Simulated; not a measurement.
# BP (F-43m): H_P, q = +1, part 2 of 2

How does the lattice of BP (F-43m) respond to H_P at charge +1, and which states lie at the filling edge? The model is a cell of 54 host atoms with 1 P taken out and 1 H put in.

Plane-wave PAW DFT, r2SCAN; relaxation and single points of a defect supercell at fixed charge in a uniform background.

So far. Step 2 (Geometry, r2SCAN): Among the atoms that came to bonding distance: B29–H10 1.22 Å (from 1.96).

**3. Single point on the relaxed structure**

Level of this step: plane-wave PAW DFT, r2SCAN; single point of a charged defect supercell on the structure relaxed with r2SCAN; PAW set soft_1.

This run also reports how far each state near the gap is spread, and the spin density at the nuclei.

File qp1_M1.point/input.yaml:

```yaml
crystal:
  checkpoint: "../qp1_M1.relax.run"
  host: checkpoint
total_charge: 1
basis:
  ecutwfc: 500
  xc_grid: 2
hamiltonian:
  xc: r2scan
  pseudopotentials: { kind: paw, paw: { folder: soft_1 } }
kpoints:
  mp_grid: { grid: [2, 2, 2], shift: [0.5, 0.5, 0.5] }
magnetization:
  spin_polarized: true
  initial_magnetization: 1
  spin_locking: { lock_magnetization: hard }
scf:
  occupations: { method: fixed }
  max_iter: 80
output:
  forces: true
  eigenvalues: true
  charged_corrections:
    epsilon: 9.31
    static_epsilon: 9.42
    defect_position: [0.25, 0.583333, 0.583333]
  eigenstates: { localisation: true }
  populations: true
  efg: {}
checkpoint:
  read: "../qp1_M1.relax.run"
  write: "../qp1_M1.point.run"
  compress: false
  write_wavefunctions: false
  write_every: 100000
```

On the command line:

```bash
$ dft run input.yaml --threads 4 --pin off --max-ram 7536MiB --backend cpu --events-out ev --progress --plain --runs-dir out
```

Numbers of over 12 decimals in the logs are rounded to 6 here.

The program printed:

```text
[...]
crystal.checkpoint: the structure is that of <dir>, a `relax` run, at its step 9: its result, under r2scan at a charge of 1 e; 54 atoms read, 0 with a starting moment; crystal.structure_sha256 for this input is
[...]
Crystal: 54 atoms, lattice volume = 630.129 Å³
Basis set: ecut = 500 eV, 16049 PW (Γ), exchange–correlation on 144×144×144 points (8 copies of the dense FFT grid, shifted against one another)
Bands: 160, of which v1, the nominal top of the filled ones, is band 106 counted from 1 (105 counted from 0)
Symmetry: 1 space group operations
[...]
k-points: 4 of 8 (time reversal used)
[...]
Stability of the state it starts from, as read at its close in the collinear treatment: not read, because the mixer in use, unlike msr1, does not test its closes by its own steps (another_mixer); its run was given moments
Starting moments: Σ|m| = 1 μB on 54 of 54 sites; this step starts from the density that it was given
[...]
SCF iter   1: F=—  HF=-24011.942083 eV  |F-HF|=—  |Δ(HF+E_count)|=         —  Δρ=3.09e-7 (↑3.09e-7 ↓2.16e-7)  dr2=3.24e-9  dr2_τ=8.83e-12  dr2_m=6.47e-11  M=1.000 μB ∫|m|=1.261 μB  β_m=1.20  ethr=4.85e-12  ⟨swp⟩=3.8  Hψ=2994  notcnv=0
[...]
SCF iter   2: F=-24011.942083 eV  HF=-24011.942083 eV  |F-HF|=4.51e-10  |Δ(HF+E_count)|=  3.17e-10  Δρ=2.24e-7 (↑2.24e-7 ↓1.76e-7)  dr2=1.99e-9  dr2_τ=4.45e-12  dr2_m=1.35e-11  M=1.000 μB ∫|m|=1.261 μB  ethr=1.54e-12  ⟨swp⟩=2.0  Hψ=1988  notcnv=0
SCF 1 converged in 2 iterations: F = -24011.942083 eV  dr2 = 1.99e-9
[...]
this state was not tested for a lower state beside it, because the mixer in use, unlike msr1, does not test its closes by its own steps (another_mixer; see scf.mixing.algorithm and scf.lower_state_search)
SCF converged after 2 iterations
Magnetization: 1.0000 μB (106.0000 up, 105.0000 down)
Absolute magnetization: 1.2659 μB (∫|ρ↑−ρ↓|, with the PAW one-centre terms)
[...]
Per-site moments (μB) at R_I (Å): [(0.000754464, 0.809062), (-0.000844166, 0.809840), (0.00275784, 0.807610), [... 51 left out ...]
Free energy (F): -24011.942083 eV
[...]
Internal energy: -24011.942083 eV  (E = F + TS)
E sigma→0 (E₀):  -24011.942083 eV
Fermi energy:    9.014913 (↑ 9.014913, ↓ 8.441042) eV
[...]
--- Forces (eV/Å), atoms counted from 1 ---
  atom   1  B      0.00036543     0.00011375    -0.00110261
  atom   2  P      0.00057267    -0.00162552     0.00028163
  [... 1 atom left out ...]
  atom   4  P      0.00896291    -0.00011804     0.00811837
  [... 1 atom left out ...]
  atom   6  P     -0.00244412    -0.00904791     0.00755592
  [... 1 atom left out ...]
  atom   8  P     -0.00846536    -0.01367308    -0.00217138
  [... 1 atom left out ...]
  atom  10  H      0.00035362     0.00057234     0.00379081
  [... 6 atoms left out ...]
  atom  17  B      0.00071583    -0.00017098    -0.00543307
  [... 4 atoms left out ...]
  atom  22  P      0.00728354    -0.00816417    -0.00857774
  [... 6 atoms left out ...]
  atom  29  B     -0.00037290     0.00886292    -0.00368745
  [... 3 atoms left out ...]
  atom  33  B     -0.00868048    -0.00357391    -0.00040725
  [... 1 atom left out ...]
  atom  35  B      0.00367967     0.00688812     0.00025469
  [... 10 atoms left out ...]
  atom  46  P     -0.00272380    -0.01178648    -0.00539244
  [... 8 atoms left out ...]
  max |Σ_I F_I| component: 3.77e-3 eV/Å
--- PAW observables at the nuclei: V_zz in 10²¹ V/m², potentials from the cell's mean, atoms counted from 1 ---
  [... 6 lines on atoms farther from the defect left out ...]
  atom   4  P  V_zz =    -0.868747   η = 0.3414   by run symmetry: allowed
            electrostatic potential = -1494.918676 V   contact ρ = 16083.972726 e/Å³   contact ρ_s (e/Å³): all electrons +0.096587, valence +0.092928
  [... 2 lines on atoms farther from the defect left out ...]
  atom   6  P  V_zz =    -0.945625   η = 0.3655   by run symmetry: allowed
[...]
atom   8  P  V_zz =    +1.457383   η = 0.4267   by run symmetry: allowed
[...]
atom  10  H  V_zz =    +1.777872   η = 0.0039   by run symmetry: allowed
[...]
atom  17  B  V_zz =    +2.763145   η = 0.0274   by run symmetry: allowed
[...]
atom  22  P  V_zz =    -0.942816   η = 0.3744   by run symmetry: allowed
[...]
atom  29  B  V_zz =    -0.641782   η = 0.0364   by run symmetry: allowed
[...]
atom  33  B  V_zz =    +2.760203   η = 0.0280   by run symmetry: allowed
[...]
atom  35  B  V_zz =    +2.667521   η = 0.0246   by run symmetry: allowed
[...]
atom  46  P  V_zz =    +1.455932   η = 0.4265   by run symmetry: allowed
[...]
--- Charged-cell corrections in eV (Makov–Payne, q = +1.000 e, ε = 9.310 of the electrons, 9.420 with the ions) ---
[...]
E_corr1          = +0.260537  (monopole, q²α_M/2εL)
  F Makov-Payne    = n/a  (the rows are of the electrons' constant alone; dft place-levels tells what screens the charge)
[...]
--- Band table (eV; the first three rows and the last of 8) ---
[...]
[... further k-points left out ...]
--- Löwdin populations: 54 sites ---
  site symbol       q [e]    m [muB]
     0      B      3.6202     0.0012
     1      P      4.2864    -0.0016
  [... 1 atom left out ...]
     3      P      4.2724     0.0060
  [... 1 atom left out ...]
     5      P      4.2744     0.0031
  [... 1 atom left out ...]
     7      P      4.2740    -0.0183
  [... 1 atom left out ...]
     9      H      0.9393    -0.0012
  [... 6 atoms left out ...]
    16      B      3.4058     0.2860
  [... 4 atoms left out ...]
    21      P      4.2744     0.0031
  [... 6 atoms left out ...]
    28      B      3.6280     0.0464
  [... 3 atoms left out ...]
    32      B      3.4061     0.2865
  [... 1 atom left out ...]
    34      B      3.4178     0.3165
  [... 10 atoms left out ...]
    45      P      4.2739    -0.0183
  [... 8 atoms left out ...]
  spilling = 0.008457 (of n_electrons = 211.000000)
```

Wall time 58 s (4 threads of Arm Neoverse V1, shared host); peak memory 2.9 GiB.

States next to the filling edge at the first k-point, on the run's own zero (eigenstates.tsv). The participation number counts the atoms that a state is spread over, of 54; bands count from 0.

| spin | band | energy (eV) | occupation | participation | largest share on | share |
| --- | --- | --- | --- | --- | --- | --- |
| down | 99 | 7.359 | 1.00 | 45.8 | P6 | 0.03 |
| down | 100 | 7.584 | 1.00 | 48.5 | B23 | 0.03 |
| down | 101 | 7.623 | 1.00 | 46.5 | B7 | 0.03 |
| down | 102 | 7.738 | 1.00 | 46.1 | B9 | 0.04 |
| down | 103 | 8.399 | 1.00 | 46.3 | B13 | 0.03 |
| down | 104 | 8.441 | 1.00 | 46.3 | B9 | 0.03 |
| down | 105 | 9.600 | 0.00 | 15.5 | B35 | 0.16 |
| down | 106 | 10.470 | 0.00 | 14.2 | B35 | 0.21 |
| down | 107 | 10.684 | 0.00 | 31.6 | B33 | 0.10 |
| down | 108 | 10.844 | 0.00 | 51.6 | P50 | 0.03 |
| down | 109 | 10.982 | 0.00 | 32.2 | B33 | 0.09 |
| up | 100 | 7.552 | 1.00 | 47.1 | B15 | 0.04 |
| up | 101 | 7.604 | 1.00 | 45.5 | B7 | 0.03 |
| up | 102 | 7.697 | 1.00 | 44.1 | B9 | 0.04 |
| up | 103 | 8.298 | 1.00 | 42.3 | B33 | 0.05 |
| up | 104 | 8.387 | 1.00 | 44.6 | B9 | 0.04 |
| up | 105 | 9.015 | 1.00 | 17.0 | B35 | 0.17 |
| up | 106 | 9.803 | 0.00 | 10.3 | B35 | 0.25 |
| up | 107 | 10.171 | 0.00 | 9.4 | B17 | 0.22 |
| up | 108 | 10.835 | 0.00 | 51.6 | P36 | 0.03 |
| up | 109 | 10.861 | 0.00 | 50.2 | B17 | 0.03 |
| up | 110 | 10.905 | 0.00 | 50.6 | P30 | 0.03 |

Under r2SCAN at the first k-point of a 2×2×2 shifted mesh, the highest filled state is spin up, spread over 17 of 54 atoms, and the lowest empty one, 0.59 eV above it, is spin down, spread over 15 of 54 atoms.

Löwdin populations of the atoms near the centre, and their excess over far atoms of the same element, which can also hold differences between inequivalent host sites (the log counts sites from 0):

| atom | distance from the centre (Å) | electrons | excess |
| --- | --- | --- | --- |
| H10 | 0.75 | 0.939 | - |
| B29 | 1.97 | 3.628 | 0.020 |
| B33 | 2.25 | 3.406 | -0.202 |
| B17 | 2.26 | 3.406 | -0.202 |
| B35 | 2.26 | 3.418 | -0.190 |
| P22 | 3.19 | 4.274 | -0.011 |
| P6 | 3.19 | 4.274 | -0.011 |
| P4 | 3.19 | 4.272 | -0.013 |

The largest moments in the atoms' spheres: B35 0.11, B33 0.10, B17 0.10, H10 0.01, B29 0.01, B23 0.01 μB.

Contact couplings A = (2/3) μ0 ge μB gN μN ρs / (2S h), for each element's most abundant magnetic isotope:

| atom | isotope | distance from the centre (Å) | contact spin density (e/Å³) | A (MHz) |
| --- | --- | --- | --- | --- |
| B35 | 11B | 2.26 | 0.313 | 66.6 |
| B33 | 11B | 2.25 | 0.291 | 61.8 |
| B17 | 11B | 2.26 | 0.290 | 61.6 |
| B29 | 11B | 1.97 | 0.254 | 53.9 |
| H10 | 1H | 0.75 | 0.0753 | 49.9 |
| B49 | 11B | 4.95 | 0.165 | 35.0 |
| B31 | 11B | 4.94 | 0.159 | 33.7 |
| B53 | 11B | 4.95 | 0.159 | 33.7 |
| P6 | 31P | 3.19 | 0.0997 | 26.8 |
| P22 | 31P | 3.19 | 0.0994 | 26.7 |

From the caveats of place-levels on the r2SCAN run of this state at a 2×2×2 shifted mesh, each cut to its opening words:

- charge +1 (1 μB): its alignment with the host at atomic sites is doubtful: the mean over the far sites moves by -0.1829 eV from their farther parts to their nearer, more than [...]
- charge +1 (1 μB): flagged: stability check not made

**4. Summary of results**

```
charge                                                                 : +1
total moment                                                           : 1.00 μB, locked in the input
energy gained in the first finished relaxation of this state as set up : 2.79 eV, from the randomly displaced start
largest displacement from the ideal sites                              : 0.76 Å
neighbours of H10                                                      : B 1.22, P 2.60, B 2.61, B 2.61, P 2.61, P 2.61, B 2.62 Å
correction by place-levels, image charge and alignment (r2SCAN)        : -0.19 eV
move of H10 off its site                                               : 0.76 Å
highest filled state at the first k-point                              : spin up, spread over 17 of 54 atoms
lowest empty state at the first k-point                                : 0.59 eV above it, spin down, spread over 15 of 54 atoms
largest contact hyperfine coupling                                     : 67 MHz (11B, B35)
```

What this shows: At charge +1 the cell relaxes by 2.79 eV from its start (a figure that depends in part on that start) in its first finished relaxation; after the last one (r2SCAN) atoms stand up to 0.76 Å from the ideal sites; at the first k-point the highest filled state is spread over 17 of 54 atoms and the lowest empty one lies 0.59 eV above it. place-levels (r2SCAN) holds charge +1 at 1 μB, and puts (+2/+1) at -0.27 eV (with band filling) (no change of the lowest state) and (+1/0) at 0.32 eV above the valence top, with a gap of 1.41 eV. The energy fell by 2.793 eV from the randomly displaced start; against the sites as typed, H10 ends farthest off, by 0.76 Å, once the mean shift is taken out. H10 ends 0.75 Å from where it was put, so the defect's name tells the start alone. Against a neutral run at the same places, place-levels reads the difference in charge as narrow (1.35 Å where it is widest against the cell, wide from 1.36 Å); the carrier so read can be that of either run. What this leaves open: r2SCAN makes the gap too small and tends to spread out bound carriers.

[Logs are printed without paths, hosts, clocks, repeated set-up lines and the standing remarks that a program may print on its own settings, such as how far it seeks lower states.]

[Hosts, paths, dates, database ids (printed as entryN), source tags and the programs' standing remarks are cut or masked in the printed files.]

[A defect's name tells the site on which it was built; relaxed atoms can leave that site.]

[For some hosts the program warned that the k-mesh of the response run may be too coarse for force constants and the static dielectric constant; such warnings are not shown here.]
